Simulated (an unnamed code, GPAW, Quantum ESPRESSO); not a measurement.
# The valence band of CdSe as photoemission sees it, part 2 of 2

Wanted: projected DOS of CdSe, weighted into photoemission and X-ray emission spectra, at several levels of theory.

unnamed code, Quantum ESPRESSO 7.5 and GPAW 26.7.0; DFT, PBEsol, plane-wave PAW, default files, scalar-relativistic (the session's first sound run).

So far. Step 2 (Self-consistent run, DOS and bands): At this level the gap is 0.58 eV on the path. Step 4 (The same cell in Quantum ESPRESSO): At this level the gap is 0.55 eV on the k-mesh of the self-consistent run, which can miss the band edges.

The database entry behind the starting cell differs from later determinations by our own check (inner coordinate of an old entry), so it need not match the best structure at ambient conditions.

## 7. Quantum ESPRESSO: bands

The bands are solved at chosen points on the fixed potential.

Input file bands.in:

```
&control
  calculation = 'bands'
  prefix = 'pes'
  outdir = './tmp'
  pseudo_dir = './pp'
  verbosity = 'high'
/
&system
  ibrav = 0
  nat = 4
  ntyp = 2
  ecutwfc = 40.0
  ecutrho = 200.0
  occupations = 'smearing'
  nbnd = 30
  smearing = 'fd'
  degauss = 0.00147
/
&electrons
  conv_thr = 4e-09
  mixing_beta = 0.5
  electron_maxstep = 120
  diago_full_acc = .true.
/
ATOMIC_SPECIES
Cd 112.4140 cd_pbesol_v1.uspp.F.UPF
Se 78.9710 se_pbesol_v1.uspp.F.UPF
CELL_PARAMETERS angstrom
 4.300000000 0.000000000 0.000000000
 -2.150000000 3.723909236 0.000000000
 0.000000000 0.000000000 7.020000000
ATOMIC_POSITIONS crystal
Cd 0.666666667 0.333333333 0.500000000
Cd 0.333333333 0.666666667 0.000000000
Se 0.666666667 0.333333333 0.885000000
Se 0.333333333 0.666666667 0.385000000
K_POINTS crystal
93
 0.00000000 0.00000000 0.00000000 1
 0.05000000 0.00000000 0.00000000 1
 0.10000000 0.00000000 0.00000000 1
 0.15000000 0.00000000 0.00000000 1
 0.20000000 0.00000000 0.00000000 1
 0.25000000 0.00000000 0.00000000 1
 ! [... 85 more points ...]
 0.33333300 0.33333300 0.05000000 1
 0.33333300 0.33333300 0.00000000 1
```

On the command line:

```bash
$ OMP_NUM_THREADS=1 mpirun -n 4 pw.x -nk 4 -in bands.in > bands.out
```

This step gave:

```yaml
gap_on_the_path: 0.5484 eV
least_direct_gap_on_the_path: 0.5484 eV
```

The electronic bands at the labelled points (eV, zero at the valence-band maximum; v1 is the highest filled band, c1 the lowest empty one):

```csv
point,v4,v3,v2,v1,c1,c2,c3,c4
Γ,-0.74,-0.02,0.00,0.00,0.55,1.99,5.78,5.78
halfway,-2.22,-1.38,-0.46,-0.44,2.51,3.33,5.08,5.79
M,-2.63,-1.90,-1.28,-0.86,3.12,3.19,4.70,6.04
halfway,-2.72,-2.20,-1.45,-1.35,3.84,4.16,4.55,6.02
K,-3.14,-1.84,-1.84,-1.83,4.26,4.72,4.72,6.96
halfway,-2.55,-1.74,-0.78,-0.58,2.96,3.99,5.02,5.41
Γ,-0.74,-0.02,0.00,0.00,0.55,1.99,5.78,5.78
halfway,-0.64,-0.64,-0.12,-0.12,1.62,2.09,5.57,5.87
A,-0.39,-0.39,-0.39,-0.39,2.21,2.21,5.69,5.69
halfway,-1.38,-1.38,-0.94,-0.94,3.28,3.28,4.86,4.86
L,-1.42,-1.42,-1.33,-1.33,2.86,2.86,4.68,4.68
halfway,-2.08,-2.08,-1.15,-1.15,3.39,3.39,5.14,5.14
H,-2.55,-2.55,-1.09,-1.09,3.69,3.69,5.79,5.79
halfway,-1.41,-1.41,-1.25,-1.25,3.66,3.66,4.85,4.85
A,-0.39,-0.39,-0.39,-0.39,2.21,2.21,5.69,5.69
jump to L,-1.42,-1.42,-1.33,-1.33,2.86,2.86,4.68,4.68
halfway,-2.15,-1.77,-1.09,-1.03,2.71,3.24,5.05,5.09
M,-2.63,-1.90,-1.28,-0.86,3.12,3.19,4.70,6.04
jump to H,-2.55,-2.55,-1.09,-1.09,3.69,3.69,5.79,5.79
halfway,-2.98,-2.06,-1.47,-1.47,4.23,4.23,4.71,6.29
K,-3.14,-1.84,-1.84,-1.83,4.26,4.72,4.72,6.96
```

On this path the gap is direct, 0.55 eV, with the valence top at Γ and the conduction bottom at Γ.

## 8. The same cell in GPAW

This step: DFT, PBEsol, PAW datasets of GPAW, plane waves, scalar-relativistic (GPAW 26.7.0).

GPAW, with its own PAW datasets and plane waves, is a further check on the main run's cell.

Input file run.py:

```python
import json
import numpy as np
from ase import Atoms
from ase.parallel import paropen
from gpaw import GPAW, PW, FermiDirac, Mixer, MixerDif, setup_paths

setup_paths.insert(0, '.')
atoms = Atoms(['Cd', 'Cd', 'Se', 'Se'],
              cell=[[4.3, 0.0, 0.0], [-2.15, 3.723909, 0.0], [0.0, 0.0, 7.02]],
              scaled_positions=[[0.666667, 0.333333, 0.5], [0.333333, 0.666667, 0.0], [0.666667, 0.333333, 0.885], [0.333333, 0.666667, 0.385]],
              pbc=(True, True, True))
params = dict(mode=PW(420),
              xc='PBEsol',
              kpts={'size': (6, 6, 4), 'gamma': True},
              occupations=FermiDirac(0.02),
              nbands=-12,
              maxiter=200,
              txt='gs.txt')
atoms.calc = calc = GPAW(**params)
atoms.get_potential_energy()
ef = calc.get_fermi_level()
nk, ns = len(calc.get_ibz_k_points()), calc.get_number_of_spins()
out = dict(free=atoms.get_potential_energy(force_consistent=True), ef=ef, nel=calc.get_number_of_electrons(), cell=atoms.cell[:], frac=atoms.get_scaled_positions(wrap=False),
           eig=[[calc.get_eigenvalues(k, s) for k in range(nk)] for s in range(ns)], forces=atoms.get_forces(apply_constraint=False))
dense = calc.fixed_density(kpts={'size': (12, 12, 6), 'gamma': True}, txt='dos.txt')
out['eig_dense'] = [[dense.get_eigenvalues(k, s) for k in range(len(dense.get_ibz_k_points()))] for s in range(ns)]
dos = dense.dos(shift_fermi_level=False)
e = ef + np.arange(-28, 12, 0.05)
out['e'], out['dos'] = e - ef, dos.raw_dos(e, width=0.1)
kpts = [[0.0, 0.0, 0.0], [0.05, 0.0, 0.0], [0.1, 0.0, 0.0], [0.15, 0.0, 0.0], ..., [0.333333, 0.333333, 0.0]]  # list cut here
bands = calc.fixed_density(kpts=kpts, symmetry='off', txt='bands.txt', convergence={'bands': -3})
out['band_e'] = [[bands.get_eigenvalues(k, s) for k in range(len(kpts))] for s in range(ns)]
with paropen('out.json', 'w') as f:
    json.dump(out, f, default=lambda a: a.tolist())
```

On the command line:

```bash
$ gpaw-setup -f PBEsol Cd > setup.log
$ gpaw-setup -f PBEsol Se > setup.log
$ OMP_NUM_THREADS=1 mpirun -n 4 gpaw python run.py > run.log
```

This step gave:

```yaml
free_energy: -12.58 eV
fermi_energy: 3.796 eV
gap_on_the_path: 0.5713 eV
least_direct_gap_on_the_path: 0.5713 eV
gap_from_the_dos_mesh: 0.5713 eV
```

The electronic bands at the labelled points (eV, zero at the valence-band maximum; v1 is the highest filled band, c1 the lowest empty one):

```csv
point,v4,v3,v2,v1,c1,c2,c3,c4
Γ,-0.73,-0.01,0.00,0.00,0.57,2.00,5.78,5.78
halfway,-2.21,-1.37,-0.46,-0.44,2.52,3.34,5.09,5.79
M,-2.62,-1.90,-1.27,-0.85,3.13,3.20,4.70,6.05
halfway,-2.71,-2.19,-1.44,-1.34,3.86,4.17,4.55,6.02
K,-3.13,-1.83,-1.83,-1.82,4.26,4.74,4.74,6.95
halfway,-2.54,-1.73,-0.78,-0.57,2.97,4.00,5.03,5.41
Γ,-0.73,-0.01,0.00,0.00,0.57,2.00,5.78,5.78
halfway,-0.63,-0.63,-0.12,-0.12,1.63,2.11,5.58,5.87
A,-0.38,-0.38,-0.38,-0.38,2.23,2.23,5.70,5.70
halfway,-1.38,-1.38,-0.94,-0.94,3.29,3.29,4.86,4.86
L,-1.41,-1.41,-1.32,-1.32,2.87,2.87,4.69,4.69
halfway,-2.07,-2.07,-1.15,-1.15,3.40,3.40,5.14,5.14
H,-2.54,-2.54,-1.08,-1.08,3.70,3.70,5.79,5.79
halfway,-1.40,-1.40,-1.25,-1.25,3.67,3.67,4.85,4.85
A,-0.38,-0.38,-0.38,-0.38,2.23,2.23,5.70,5.70
jump to L,-1.41,-1.41,-1.32,-1.32,2.87,2.87,4.69,4.69
halfway,-2.14,-1.76,-1.08,-1.03,2.72,3.25,5.05,5.09
M,-2.62,-1.90,-1.27,-0.85,3.13,3.20,4.70,6.05
jump to H,-2.54,-2.54,-1.08,-1.08,3.70,3.70,5.79,5.79
halfway,-2.97,-2.05,-1.46,-1.46,4.24,4.24,4.71,6.29
K,-3.13,-1.83,-1.83,-1.82,4.26,4.74,4.74,6.95
```

The DOS has structure finer than the step of the table below, so its rows give means over 0.5 eV, whole bins alone (the curve runs from -13.8 to 7.99 eV). Peaks (eV: height): -12.21: 13.8, -7.51: 41.1, -1.11: 5.4.

Table of DOS by E, zero at the valence-band maximum; means over each step:

E (eV), DOS (states/eV/cell) and a bar:
```
    -13.5        0.0 
    -13.0        0.0 
    -12.5        3.6 ####
    -12.0        4.4 #####
    -11.5        0.0 
    -11.0        0.0 
    -10.5        0.0 
    -10.0        0.0 
     -9.5        0.0 
     -9.0        0.0 
     -8.5        0.0 
     -8.0        7.8 ########
     -7.5       27.8 ##############################
     -7.0        4.4 #####
     -6.5        0.0 
     -6.0        0.0 
     -5.5        0.0 
     -5.0        0.0 
     -4.5        0.7 #
     -4.0        3.9 ####
     -3.5        1.7 ##
     -3.0        1.1 #
     -2.5        2.2 ##
     -2.0        3.2 ###
     -1.5        4.0 ####
     -1.0        4.9 #####
     -0.5        2.1 ##
      0.0        0.4 
      0.5        0.0 
      1.0        0.0 
      1.5        0.1 
      2.0        0.2 
      2.5        0.8 #
      3.0        2.2 ##
      3.5        2.9 ###
      4.0        1.3 #
      4.5        1.1 #
      5.0        4.2 #####
      5.5        2.3 ###
      6.0        2.7 ###
      6.5        3.8 ####
      7.0        2.7 ###
      7.5        3.3 ####
```

## 9. The programs side by side

Same cell, functional and SCF mesh; potentials, basis and cutoffs are each program's own. Levels count from each run's own zero.

```csv
quantity,unnamed code,QE,GPAW
gap on the path (eV),0.58,0.55,0.57
```

## 10. Outcome

```
least gap on the mesh and the path                           : 0.58 eV
strongest listed peak within 13 eV of the zero, at 1486.7 eV : 7.6 eV binding, mostly Cd 4d
strongest listed peak within 13 eV of the zero, at 21.2 eV   : 1.1 eV binding, mostly Se 4p
Cd 4d centre of the filled part                              : -7.49 eV (10.0 states an atom)
PBEsol (37 s on 4 threads)                                   : gap 0.58 eV, highest Al Kα peak within 13 eV at 7.6 eV (Cd 4d)
spin–orbit (4.4 min on 4 threads)                            : gap 0.46 eV, highest Al Kα peak within 13 eV at 7.5 eV (Cd 4d)
qe                                                           : gap 0.55 eV, highest Al Kα peak within 13 eV at 7.6 eV (Cd 4d)
```

**Reading.** CdSe is an insulator or semiconductor at the base level (gap 0.58 eV), and its valence spectrum changes with photon energy as the shells' cross sections do. At 21.2 eV the valence spectrum has its highest listed peaks within 10.7 eV at 1.1 eV (Se 4p), 3.9 eV (Se 4p) and 7.6 eV (Cd 4d). At 1486.7 eV the valence spectrum has its highest listed peak within 13 eV at 7.6 eV (Cd 4d). The shell named is the one with most of the intensity, cross sections included, not always the one with most states there. In the main run, from 1486.7 eV towards hard X-rays the Se 4s share grows by 22 points, as its cross section falls more slowly with photon energy than those of the shells it gains on. With spin-orbit coupling on, the gap on the path moves from 0.58 to 0.46 eV. The plane-wave programs agree on the gap on the path to 0.03 eV. At 21.2 eV the area is led by Se 4p (77 %), at 5950 eV by Cd 4d (48 %). Kohn–Sham levels aren't quasiparticle energies, so peak positions are approximate. Semilocal functionals underbind filled localised shells, so the Cd 4d peak should lie deeper in a measurement, and spin–orbit coupling splits d and f lines of heavy atoms. Each run has its own recipe for the spectra (widths, photon energies, in some runs the light), so peak heights and places can differ between runs for that reason too. Semilocal Kohn–Sham gaps are too small as a rule.

[Logs are printed without paths, hosts, clocks, repeated set-up lines and the standing remarks that a program may print on its own settings, such as how far it seeks lower states.]

[Hosts, paths, dates, database ids (printed as entryN), source tags and the programs' standing remarks are cut or masked in the printed files.]

[Maps of the electrostatic potential energy from the unnamed code leave out the sawtooth potential of an applied field or a dipole correction, so their vacuum need not be flat; work functions include it.]

[Peak lists hold at most the 14 tallest peaks of each spectrum; further lines can be left out.]
